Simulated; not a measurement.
## Effective band structure of SrAl2Si2 with a Al vacancy

Aim: the bands of SrAl2Si2 with a Al vacancy unfolded onto the small cell's zone, to see what the defect does to them.

Method: DFT, LDA, plane-wave PAW, default files, scalar-relativistic.

## Step 1: The host crystal

The structure is trigonal, space group P-3m1 (No. 164). The conventional cell has a = 4.190 Å, b = 4.190 Å, c = 7.439 Å, α = 90.00°, β = 90.00°, γ = 120.00°. Sr has 6 Si at 3.18 Å nearest. Nearest to Si lie 4 Al at 2.53 to 2.57 Å and 3 Sr at 3.18 Å. Nearest to Al lie 4 Si at 2.53 to 2.57 Å. Farther neighbours are not listed.

## Step 2: The host crystal

The perfect host is the reference for the supercell.

input.yaml reads:

```yaml
crystal:
  lattice:
    - [4.1903851104, 0.0, 0.0]
    - [-2.0951925552, 3.6289799572, 0.0]
    - [0.0, 0.0, 7.43921561]
  atoms:
    - { symbol: Sr, position: [0.0, 0.0, 0.0] }
    - { symbol: Si, position: [0.3333333333, 0.6666666667, 0.27806265] }
    - { symbol: Si, position: [0.6666666667, 0.3333333333, 0.72193735] }
    - { symbol: Al, position: [0.3333333333, 0.6666666667, 0.62409557] }
    - { symbol: Al, position: [0.6666666667, 0.3333333333, 0.37590443] }
kpoints:
  mp_grid: { grid: [12, 12, 6] }
  band_path:
    path:
      - [0.0, 0.0, 0.0]
      - [0.5, 0.0, 0.0]
      - [0.333333, 0.333333, 0.0]
      - [0.0, 0.0, 0.0]
      - [0.0, 0.0, 0.5]
      - [0.5, 0.0, 0.5]
      - [0.333333, 0.333333, 0.5]
    npoints: 11
scf:
  occupations: { method: fermi_dirac, width: 0.05 }
  n_extra_bands: 12
hamiltonian:
  xc: lda
  pseudopotentials: { kind: paw }
output:
  forces: true
  stress: true
  dos:
    projected: true
    de: 0.05
    e_range: [-30, 12]
    nscf_kmesh: { grid: [18, 18, 8] }
  fatbands: true
```

Started as:

```
$ dft run input.yaml --threads 4 --pin off --max-ram 12288MiB --backend cpu --events-out ev --progress --plain --runs-dir out
```

Numbers of over 12 decimals in the logs are rounded to 6 here.

The program printed:

```text
scf.n_extra_bands = 12 over 12 filled bands (N_el = 24.0): the run solves 24 bands
Engine: dft, x86_64-unknown-linux-gnu
Pseudopotentials: kind: paw
Pseudopotential: Sr, paw, valence charge 10, recommended cutoff 420 eV (normal), Sr.paw
Pseudopotential: Si, paw, valence charge 4, recommended cutoff 420 eV (normal), Si.paw
Pseudopotential: Al, paw, valence charge 3, recommended cutoff 420 eV (normal), Al.paw
Functional definition: SPW92
  exchange = slater_x
  correlation = pw_c
Crystal: 5 atoms, lattice volume = 113.127 Å³
Basis set: ecut = 420 eV, 2179 PW (Γ)
Bands: 24, of which v1, the nominal top of the filled ones, is band 12 counted from 1 (11 counted from 0)
Symmetry: 12 space group operations
Space group: P-3m1 (ITA 164), of the structure as read, at distance tolerance 4.8e-5 Å
k-points: 100 of 864
Non-local potential: Sr, projectors of the file, l = 0: 3, l = 1: 2, l = 2: 2
Non-local potential: Si, projectors of the file, l = 0: 2, l = 1: 2, l = 2: 2
Non-local potential: Al, projectors of the file, l = 0: 2, l = 1: 2, l = 2: 1
PAW form: soft (Blöchl's): semilocal exchange-correlation on the pseudo side does not see the compensation charge
PAW frozen core: Sr, regenerated for the run's functional, and the local potential with it (the file was generated under x = pbe(κ = 0.804, μ = 0.219515), c = pbe(β = 0.066725))
PAW frozen core: Si, regenerated for the run's functional, and the local potential with it (the file was generated under x = pbe(κ = 0.804, μ = 0.219515), c = pbe(β = 0.066725))
PAW frozen core: Al, regenerated for the run's functional, and the local potential with it (the file was generated under x = pbe(κ = 0.804, μ = 0.219515), c = pbe(β = 0.066725))
PAW one-centre angular grid: Sr, 110 points (default); XC on 64 Gauss nodes
PAW one-centre angular grid: Si, 110 points (default); XC on 64 Gauss nodes
PAW one-centre angular grid: Al, 110 points (default); XC on 64 Gauss nodes
Initial density: superposition of atomic densities (neutral atoms: chi_scale 0, normalization atom), corrected by the library's trained network
Initial wavefunctions: pseudopotential atomic-orbital guess
Functional: x = slater, c = lda
SCF iter   1: F=—  HF=-5688.958311 eV  |F-HF|=—  |Δ(HF+E_count)|=         —  Δρ=4.16e-3  dr2=1.36e-2  ethr=1.77e-3  ⟨swp⟩=7.2  Hψ=15825  notcnv=0  defer=87
preconditioner: auto → Kerker (q_TF=auto, 2.107 Å⁻¹)  [metal: Δε(μ)=0.051 eV  Ē_g=8.254 eV  σ=0.050 eV  W_gap=0.25  n_scr=22 (ndim 8)  ℏωp=14.0 eV  f_vac=0.000  D(μ)=0.60/eV (n_scr^D=2)]
SCF iter   2: F=—  HF=-5688.957642 eV  |F-HF|=—  |Δ(HF+E_count)|=   6.69e-4  Δρ=2.40e-3  dr2=6.29e-3  ethr=5.67e-5  ⟨swp⟩=2.5  Hψ=4049  notcnv=0  defer=261
SCF iter   3: F=—  HF=-5688.956507 eV  |F-HF|=—  |Δ(HF+E_count)|=   1.14e-3  Δρ=7.95e-4  dr2=7.45e-4  ethr=2.62e-5  ⟨swp⟩=1.0  Hψ=1920  notcnv=0  defer=261
SCF iter   4: F=—  HF=-5688.956378 eV  |F-HF|=—  |Δ(HF+E_count)|=   1.29e-4  Δρ=1.05e-4  dr2=1.53e-5  ethr=3.10e-6  ⟨swp⟩=1.6  Hψ=2312  notcnv=0  defer=261
SCF iter   5: F=—  HF=-5688.956378 eV  |F-HF|=—  |Δ(HF+E_count)|=   1.89e-7  Δρ=2.15e-5  dr2=9.03e-7  ethr=6.36e-8  ⟨swp⟩=2.1  Hψ=2924  notcnv=0  defer=261
SCF iter   6: F=—  HF=-5688.956378 eV  |F-HF|=—  |Δ(HF+E_count)|=   1.14e-7  Δρ=5.74e-6  dr2=1.72e-7  ethr=4.17e-10  ⟨swp⟩=10.9  Hψ=14042  notcnv=0
SCF iter   7: F=-5688.956378 eV  HF=-5688.956378 eV  |F-HF|=3.14e-8  |Δ(HF+E_count)|=   2.11e-8  Δρ=2.10e-6  dr2=3.46e-8  ethr=4.17e-10  ⟨swp⟩=4.1  Hψ=5915  notcnv=0
SCF 1 converged in 7 iterations: F = -5688.956378 eV  dr2 = 3.46e-8
  greatest PAW one-centre occupation: 0.987 electrons in one spin orbital (limit 2), on the Sr atom at site 0 (counted from 0), in its partial waves of l = 0
NSCF: frozen V_eff on 67 k-points
NSCF: frozen V_eff on 266 k-points
SCF converged after 7 iterations
Free energy (F): -5688.956378 eV
Harris-Foulkes:  -5688.956378 eV  (|F-HF|=3.14e-8)
Internal energy: -5688.951250 eV  (E = F + TS)
E sigma→0 (E₀):  -5688.953814 eV
Entropy (-TS):   -0.005129 eV (-1.026 meV/atom)
Fermi energy:    6.646231 eV
--- Per-component energies (eV) ---
  E_band       = -79.797060
  E_kinetic    = 370.468449
  E_local      = -785.078459  (includes V_loc(G=0)·N_el)
  E_nonlocal   = 281.932845
  E_hartree    = 211.665730
  E_xc         = -359.004650
  E_vxc        = -313.571213  (∫ρ·V_xc dr)
  E_paw        = -4455.733592  (= ΣΔE_a)
  E_vpaw       = -56.877736  (= ΣTr[D̂ρ^β])
  E_aug_tail   = 0.000004  (compensation charges beyond the density's cutoff)
  E_ewald      = -953.775807
  E_core_change = 0.574230  (= ΣΔE_core)
  E_smearing   = -0.005129  (= −TS)
  E_closure    = -0.000000  (closes the sum)
  Σ components = -5688.956378   (vs F -5688.956378, Δ=0.00e0)
--- Forces (eV/Å), atoms counted from 1 ---
  atom   1  Sr    -0.00000000     0.00000000     0.00000000
  atom   2  Si     0.00000000    -0.00000000    -0.13329189
  atom   3  Si     0.00000000     0.00000000     0.13329189
  atom   4  Al    -0.00000000    -0.00000000     0.09757379
  atom   5  Al     0.00000000     0.00000000    -0.09757379
  max |Σ_I F_I| component: 9.25e-18 eV/Å
--- Stress (GPa, compression-positive) ---
       -2.598201      -0.000000      -0.000000
        0.000000      -2.598201      -0.000000
       -0.000000       0.000000      -2.785161
  P = ⅓ Tr σ = -2.6605 GPa (-26.605 kbar)
--- Band table (eV; the first three rows and the last of 100) ---
  k-point 0: bands = [... 8 lower, 5.3949, 6.4477, 6.9632, 6.9632, 7.4896, 7.7191, 8.9600, 8.9600, ... 8 higher]
  k-point 1: bands = [... 8 lower, 5.4354, 6.0245, 6.8148, 6.8148, 6.9994, 8.4556, 8.9229, 8.9229, ... 8 higher]
  k-point 2: bands = [... 8 lower, 5.5357, 5.5357, 6.5420, 6.5420, 6.9173, 8.7173, 8.7173, 8.7782, ... 8 higher]
  k-point 99: bands = [... 8 lower, 2.7060, 3.8942, 4.9149, 4.9149, 8.0943, 8.0943, 9.8349, 10.9516, ... 8 higher]
```

The job ended after 7.7 s (4 threads of Intel Xeon Platinum 8488C (Sapphire Rapids), shared host; peak memory 0.66 GiB).

Reading the cycles: dr2 is the Hartree energy of the density residual (eV), the measure of convergence; HF is the Harris–Foulkes estimate of the energy, which meets the free energy F at convergence.

Numbers from this step:

- free energy: -5688.9564 eV
- energy at zero smearing: -5688.9538 eV
- smearing term TS: 0.005129 eV
- Fermi energy: 6.646 eV
- symmetry operations: 12
- pressure: -2.661 GPa
- zero of energy: Fermi level
- share of occupied states in no projected shell: 0.0161 of the occupied states in the window
- DOS at the Fermi level: 0.6877 states/eV/cell

Electronic bands along the path, in eV, zero at the Fermi level; # counts the bands kept:

| point | #5 | #6 | #7 | #8 | #9 | #10 | #11 | #12 |
| --- | --- | --- | --- | --- | --- | --- | --- | --- |
| Γ | -1.27 | -0.21 | 0.30 | 0.30 | 0.83 | 1.06 | 2.30 | 2.30 |
| 0.45 of the way | -2.11 | -1.81 | -0.52 | -0.51 | 0.60 | 2.00 | 2.27 | 2.83 |
| M | -2.43 | -2.32 | -2.04 | -1.13 | -0.24 | 1.89 | 2.42 | 3.45 |
| 0.45 of the way | -3.37 | -2.34 | -1.90 | -1.61 | 1.15 | 1.97 | 2.92 | 3.28 |
| K | -4.25 | -2.11 | -1.95 | -1.95 | 1.74 | 2.74 | 2.74 | 3.43 |
| 0.45 of the way | -3.12 | -2.56 | -1.39 | -0.72 | 1.69 | 1.94 | 2.79 | 2.88 |
| Γ | -1.27 | -0.21 | 0.30 | 0.30 | 0.83 | 1.06 | 2.30 | 2.30 |
| 0.45 of the way | -1.20 | -0.97 | 0.05 | 0.05 | 0.28 | 1.98 | 2.18 | 2.18 |
| A | -1.06 | -1.06 | -0.26 | -0.26 | 0.25 | 1.97 | 1.97 | 2.15 |
| 0.55 of the way | -2.40 | -2.04 | -1.30 | -0.53 | 0.65 | 1.52 | 1.88 | 2.95 |
| L | -2.49 | -2.47 | -0.85 | -0.77 | 0.41 | 0.43 | 1.67 | 2.04 |
| 0.45 of the way | -3.26 | -2.37 | -1.76 | -1.09 | 0.91 | 1.55 | 1.73 | 3.11 |
| H | -3.96 | -2.77 | -1.75 | -1.75 | 1.43 | 1.43 | 3.17 | 4.29 |

Of the projections kept (Sr s, Si s, Si p, Al s, Al p, not projected), the largest for each band there; the rest of the weight can lie on other orbitals:

| point | #5 | #6 | #7 | #8 | #9 | #10 | #11 | #12 |
| --- | --- | --- | --- | --- | --- | --- | --- | --- |
| Γ | Si p 0.62 | Si p 0.59 | Si p 0.90 | Si p 0.90 | Al s 0.42 | not projected 0.53 | Al p 0.45 | Al p 0.45 |
| M | Si p 0.56 | Al p 0.50 | Si p 0.58 | Si p 0.73 | Al s 0.29 | Si p 0.31 | Al p 0.45 | not projected 0.74 |
| K | Al p 0.54 | Si p 0.66 | Si p 0.60 | Si p 0.60 | Sr s 0.41 | not projected 0.40 | not projected 0.40 | not projected 0.72 |
| Γ | Si p 0.62 | Si p 0.59 | Si p 0.90 | Si p 0.90 | Al s 0.42 | not projected 0.53 | Al p 0.45 | Al p 0.45 |
| A | Si p 0.57 | Si p 0.57 | Si p 0.85 | Si p 0.85 | Al s 0.70 | Al p 0.64 | Al p 0.64 | Al p 0.34 |
| L | Si p 0.59 | Si p 0.53 | Si p 0.84 | Si p 0.74 | Al p 0.44 | Al p 0.39 | Al p 0.33 | Sr s 0.30 |

Recipe: projected DOS times atomic cross section and asymmetry factor (unpolarised light, 54.7° from the beam), occupied states only, Fermi edge at 20 K, a Lorentzian width of 0.2 eV growing by 0.05 eV per eV of binding energy, and a resolution of 0.3 eV. Curves are cut 10 eV under the photon energy, above any shell that the free atom's threshold puts out of reach, or at the lower edge of the window: 11.2 eV at 21.2 eV, 18.9 eV at 40.8 eV, 18.9 eV at 1486.7 eV, 18.9 eV at 2150 eV and 18.9 eV at 5950 eV. Matrix elements of the solid and inelastic losses aren't modelled, nor non-dipole terms, which matter above 3 keV.

Share of each shell in the spectrum's area (%), by photon energy:

| shell | 21.2 eV | 40.8 eV | 1486.7 eV | 2150 eV | 5950 eV |
| --- | --- | --- | --- | --- | --- |
| Sr 4p | 0.0 | 61.8 | 77.6 | 79.8 | 81.8 |
| Si 3s | 12.0 | 8.7 | 10.7 | 10.5 | 10.9 |
| Si 3p | 36.4 | 16.8 | 4.7 | 3.3 | 1.3 |
| Al 3s | 9.4 | 4.4 | 4.5 | 4.4 | 4.3 |
| Al 3p | 9.6 | 6.8 | 1.2 | 0.8 | 0.3 |
| Sr 4d* | 31.8 | 1.3 | 0.6 | 0.5 | 0.2 |

The DOS rests on a finite mesh, so a small value at the Fermi level is uncertain. At the Fermi level the DOS is 0.69 states/eV a cell.

## Step 3: Relaxation

System of this step: Sr4Al7Si8. The cell holds 19 atoms: 4 Sr, 8 Si and 7 Al. Its edges and angles: a = 8.381 Å, b = 8.381 Å, c = 8.538 Å, α = 104.2°, β = 119.4°, γ = 60.0°. It derives from SrAl2Si2. How the cell was made: vacancy; removed: Al. Nearest the centre at fractional (0.979, 0.667, 0.624): Si5 at 2.53 Å, Si7 at 2.53 Å, Si8 at 2.53 Å, Si12 at 2.57 Å, Al13 at 3.04 Å, Al15 at 3.04 Å, Al16 at 3.04 Å, Sr2 at 3.70 Å.

Atoms near a foreign or missing neighbour move off the ideal sites, so they are relaxed first.

input.yaml reads:

```yaml
crystal:
  lattice:
    - [4.1903851104, -7.2579599144, 0.0]
    - [-4.1903851104, -7.2579599144, 0.0]
    - [-2.0951925552, 3.6289799572, -7.43921561]
  atoms:
    - { symbol: Sr, position: [0.5, 0.5, 0.0] }
    - { symbol: Sr, position: [0.0, 0.5, 0.0] }
    - { symbol: Sr, position: [0.5, 0.0, 0.0] }
    - { symbol: Sr, position: [0.0, 0.0, 0.0] }
    - { symbol: Si, position: [0.1943020083, 0.3333333334, 0.72193735] }
    - { symbol: Si, position: [0.6943020083, 0.3333333334, 0.72193735] }
    - { symbol: Si, position: [0.1943020083, 0.8333333334, 0.72193735] }
    - { symbol: Si, position: [0.6943020083, 0.8333333334, 0.72193735] }
    - { symbol: Si, position: [0.3056979917, 0.1666666667, 0.27806265] }
    - { symbol: Si, position: [0.8056979917, 0.1666666667, 0.27806265] }
    - { symbol: Si, position: [0.3056979917, 0.6666666666, 0.27806265] }
    - { symbol: Si, position: [0.8056979917, 0.6666666666, 0.27806265] }
    - { symbol: Al, position: [0.0212855483, 0.3333333334, 0.37590443] }
    - { symbol: Al, position: [0.5212855483, 0.3333333334, 0.37590443] }
    - { symbol: Al, position: [0.0212855483, 0.8333333334, 0.37590443] }
    - { symbol: Al, position: [0.5212855483, 0.8333333334, 0.37590443] }
    - { symbol: Al, position: [0.4787144517, 0.1666666667, 0.62409557] }
    - { symbol: Al, position: [0.9787144517, 0.1666666667, 0.62409557] }
    - { symbol: Al, position: [0.4787144517, 0.6666666666, 0.62409557] }
kpoints:
  mp_grid: { grid: [6, 6, 6] }
scf:
  occupations: { method: fermi_dirac, width: 0.05 }
  n_extra_bands: 21
hamiltonian:
  xc: lda
  pseudopotentials: { kind: paw }
output:
  forces: true
relax:
  f_tol: 0.04
  max_steps: 40
```

The program printed:

```text
[...]
Crystal: 19 atoms, lattice volume = 452.507 Å³
Basis set: ecut = 420 eV, 8823 PW (Γ)
Bands: 68, of which v1, the nominal top of the filled ones, is band 47 counted from 1 (46 counted from 0)
Symmetry: 2 space group operations
[...]
k-points: 68 of 216 (time reversal used)
[...]
SCF iter   1: F=—  HF=-22240.479824 eV  |F-HF|=—  |Δ(HF+E_count)|=         —  Δρ=4.37e-3  dr2=1.56e-1  ethr=1.77e-3  ⟨swp⟩=9.5  Hψ=27601  notcnv=0  defer=370
[...]
SCF iter   6: F=-22240.441951 eV  HF=-22240.441952 eV  |F-HF|=1.50e-6  |Δ(HF+E_count)|=   4.93e-6  Δρ=1.29e-5  dr2=2.57e-6  ethr=3.60e-8  ⟨swp⟩=3.0  Hψ=15839  notcnv=0
SCF 1 converged in 6 iterations: F = -22240.441951 eV  dr2 = 2.57e-6
[...]
relax step   1: F+E_penalty+E_count = -22240.44195057 eV  Δ(F+E_penalty+E_count) = +0.000e0 eV  max|allowed force component| = 1.880e-1 eV/Å  Δτ_max = 0.0000 Å  (6 SCF iters, dr2 threshold 4.00e-5 eV, accepted)
[...]
iter 1 solved again at ethr=2.56e-5 eV; its pass at ethr=3.10e-3 eV (dr2=2.38e-2 eV) is discarded
[...]
SCF iter   5: F=-22240.467839 eV  HF=-22240.467840 eV  |F-HF|=1.23e-6  |Δ(HF+E_count)|=   5.98e-6  Δρ=1.19e-5  dr2=1.83e-6  ethr=2.38e-9  ⟨swp⟩=3.9  Hψ=17408  notcnv=0
SCF 2 converged in 5 iterations: F = -22240.467839 eV  dr2 = 1.83e-6
relax step   2: F+E_penalty+E_count = -22240.46783884 eV  Δ(F+E_penalty+E_count) = -2.589e-2 eV  max|allowed force component| = 6.585e-2 eV/Å  Δτ_max = 0.0381 Å  (5 SCF iters, dr2 threshold 2.21e-6 eV, accepted)
SCF iter   1: F=—  HF=-22240.472610 eV  |F-HF|=—  |Δ(HF+E_count)|=         —  Δρ=6.07e-4  dr2=8.53e-3  ethr=3.64e-5  ⟨swp⟩=3.5  Hψ=10576  notcnv=0  defer=790
[...]
SCF iter   6: F=-22240.470558 eV  HF=-22240.470558 eV  |F-HF|=8.80e-9  |Δ(HF+E_count)|=   4.85e-8  Δρ=2.10e-6  dr2=3.60e-8  ethr=1.08e-10  ⟨swp⟩=5.0  Hψ=15812  notcnv=0
SCF 3 converged in 6 iterations: F = -22240.470558 eV  dr2 = 3.60e-8
relax step   3: F+E_penalty+E_count = -22240.47055785 eV  Δ(F+E_penalty+E_count) = -2.719e-3 eV  max|allowed force component| = 2.141e-2 eV/Å  Δτ_max = 0.0168 Å  (6 SCF iters, accepted)
SCF converged after 6 iterations
Free energy (F): -22240.470558 eV
[...]
Internal energy: -22240.426719 eV  (E = F + TS)
E sigma→0 (E₀):  -22240.448638 eV
Entropy (-TS):   -0.043839 eV (-2.307 meV/atom)
Fermi energy:    6.027617 eV
[...]
--- Forces (eV/Å), atoms counted from 1 ---
  atom   1  Sr    -0.00307523    -0.01735491     0.00637434
  atom   2  Sr    -0.01656741     0.00601422     0.00637434
  atom   3  Sr     0.01628918     0.00940457     0.01627762
  atom   4  Sr     0.00447518     0.00258375     0.01025088
  atom   5  Si     0.00162301     0.00093704    -0.00026551
  atom   6  Si    -0.00414203    -0.00239140    -0.00032911
  atom   7  Si     0.00025384    -0.00487741    -0.00177427
  atom   8  Si    -0.00409704     0.00265854    -0.00177427
  atom   9  Si     0.00079640    -0.00323927    -0.00331123
  atom  10  Si    -0.00240709     0.00230934    -0.00331123
  atom  11  Si     0.00384882     0.00222212    -0.00282045
  atom  12  Si    -0.00253040    -0.00146093     0.02140711
  atom  13  Al     0.00061341     0.00035416    -0.01057783
  atom  14  Al    -0.00384809    -0.00222170     0.00308441
  atom  15  Al     0.00316565     0.00017772    -0.01442964
  atom  16  Al     0.00173673     0.00265268    -0.01442964
  atom  17  Al     0.00198477    -0.00651810    -0.00484104
  atom  18  Al    -0.00465246     0.00497792    -0.00484104
  atom  19  Al     0.00652030     0.00376450    -0.00109509
  max |Σ_I F_I| component: 3.16e-5 eV/Å
--- Relaxed structure (3 steps of the walk, 3 accepted, 0 SCFs on fresh bases) ---
  F+E_penalty+E_count = -22240.47055785 eV   max|allowed force component| = 2.141e-2 eV/Å
  atoms:
    - { symbol: Sr, position: [0.500614, 0.500575, 0.000803219] }
    - { symbol: Sr, position: [-0.000386174, 0.500575, 0.000803219] }
    - { symbol: Sr, position: [0.502120, -0.00160012, 0.00263903] }
    - { symbol: Sr, position: [0.00161153, -0.000333697, 0.00288936] }
    - { symbol: Si, position: [0.191539, 0.336371, 0.719449] }
    - { symbol: Si, position: [0.694809, 0.333230, 0.722848] }
    - { symbol: Si, position: [0.191458, 0.832484, 0.719283] }
    - { symbol: Si, position: [0.695341, 0.832484, 0.719283] }
    - { symbol: Si, position: [0.303864, 0.166131, 0.275449] }
    - { symbol: Si, position: [0.805454, 0.166131, 0.275449] }
    - { symbol: Si, position: [0.304590, 0.667348, 0.276529] }
    - { symbol: Si, position: [0.808051, 0.666532, 0.282633] }
    - { symbol: Al, position: [0.021565, 0.335720, 0.378850] }
    - { symbol: Al, position: [0.519307, 0.333284, 0.371898] }
    - { symbol: Al, position: [0.021761, 0.831914, 0.379049] }
    - { symbol: Al, position: [0.525374, 0.831914, 0.379049] }
    - { symbol: Al, position: [0.477788, 0.166651, 0.622846] }
    - { symbol: Al, position: [0.978408, 0.166651, 0.622846] }
    - { symbol: Al, position: [0.478018, 0.667272, 0.623308] }
```

The job ended after 61 s (4 threads; peak memory 1.9 GiB; 4 min of CPU time).

This run has no spin polarisation although its electron count is odd.

The steps of the relaxation:

| step | energy less that of the first step (eV) | largest force component (eV/Å) |
| --- | --- | --- |
| 1 | 0.0000 | 0.1880 |
| 2 | -0.0259 | 0.0658 |
| 3 | -0.0286 | 0.0214 |

Forces are held to the 2 operations that the run works with; a distortion that breaks them can't arise in this run.

The atoms that moved most (Å):

| atom | dx | dy | dz | length |
| --- | --- | --- | --- | --- |
| Si12 | 0.001 | 0.000 | -0.034 | 0.034 |
| Al14 | 0.000 | 0.000 | 0.030 | 0.030 |
| Al16 | 0.016 | -0.008 | -0.023 | 0.030 |
| Al15 | 0.001 | 0.018 | -0.023 | 0.030 |
| Si5 | -0.019 | -0.011 | 0.019 | 0.029 |
| Al13 | -0.015 | -0.009 | -0.022 | 0.028 |
| Si8 | 0.013 | -0.011 | 0.020 | 0.026 |
| Si7 | -0.003 | 0.017 | 0.020 | 0.026 |

The relaxed structure:

```cif
data_structure
_symmetry_space_group_name_H-M 'P 1'
_symmetry_Int_Tables_number 1
_cell_length_a 8.3808
_cell_length_b 8.3808
_cell_length_c 8.5382
_cell_angle_alpha 104.205
_cell_angle_beta 119.392
_cell_angle_gamma 60.000
_cell_volume 452.51
loop_
_atom_site_label
_atom_site_type_symbol
_atom_site_fract_x
_atom_site_fract_y
_atom_site_fract_z
_atom_site_occupancy
Sr1 Sr 0.50061 0.50058 0.00080 1
Sr2 Sr 0.99961 0.50058 0.00080 1
Sr3 Sr 0.50212 0.99840 0.00264 1
Sr4 Sr 0.00161 0.99967 0.00289 1
Si5 Si 0.19154 0.33637 0.71945 1
Si6 Si 0.69481 0.33323 0.72285 1
Si7 Si 0.19146 0.83248 0.71928 1
Si8 Si 0.69534 0.83248 0.71928 1
Si9 Si 0.30386 0.16613 0.27545 1
Si10 Si 0.80545 0.16613 0.27545 1
Si11 Si 0.30459 0.66735 0.27653 1
Si12 Si 0.80805 0.66653 0.28263 1
Al13 Al 0.02157 0.33572 0.37885 1
Al14 Al 0.51931 0.33328 0.37190 1
Al15 Al 0.02176 0.83191 0.37905 1
Al16 Al 0.52537 0.83191 0.37905 1
Al17 Al 0.47779 0.16665 0.62285 1
Al18 Al 0.97841 0.16665 0.62285 1
Al19 Al 0.47802 0.66727 0.62331 1
```

This step gave:

| Quantity | Value |
| --- | --- |
| free energy | -22240.4706 eV |
| energy at zero smearing | -22240.4486 eV |
| smearing term TS | 0.04384 eV |
| Fermi energy | 6.028 eV |
| symmetry operations | 2 |

The relaxation ends 1.5 meV an atom lower, with a largest force component of 0.021 eV/Å.

(Part 1 of 3 ends here.)

[Logs are printed without paths, hosts, clocks, repeated set-up lines and the standing remarks that a program may print on its own settings, such as how far it seeks lower states.]

[Hosts, paths, dates, database ids (printed as entryN), source tags and the programs' standing remarks are cut or masked in the printed files.]

[Maps of the electrostatic potential energy from the program leave out the sawtooth potential of an applied field or a dipole correction, so their vacuum need not be flat; work functions include it.]
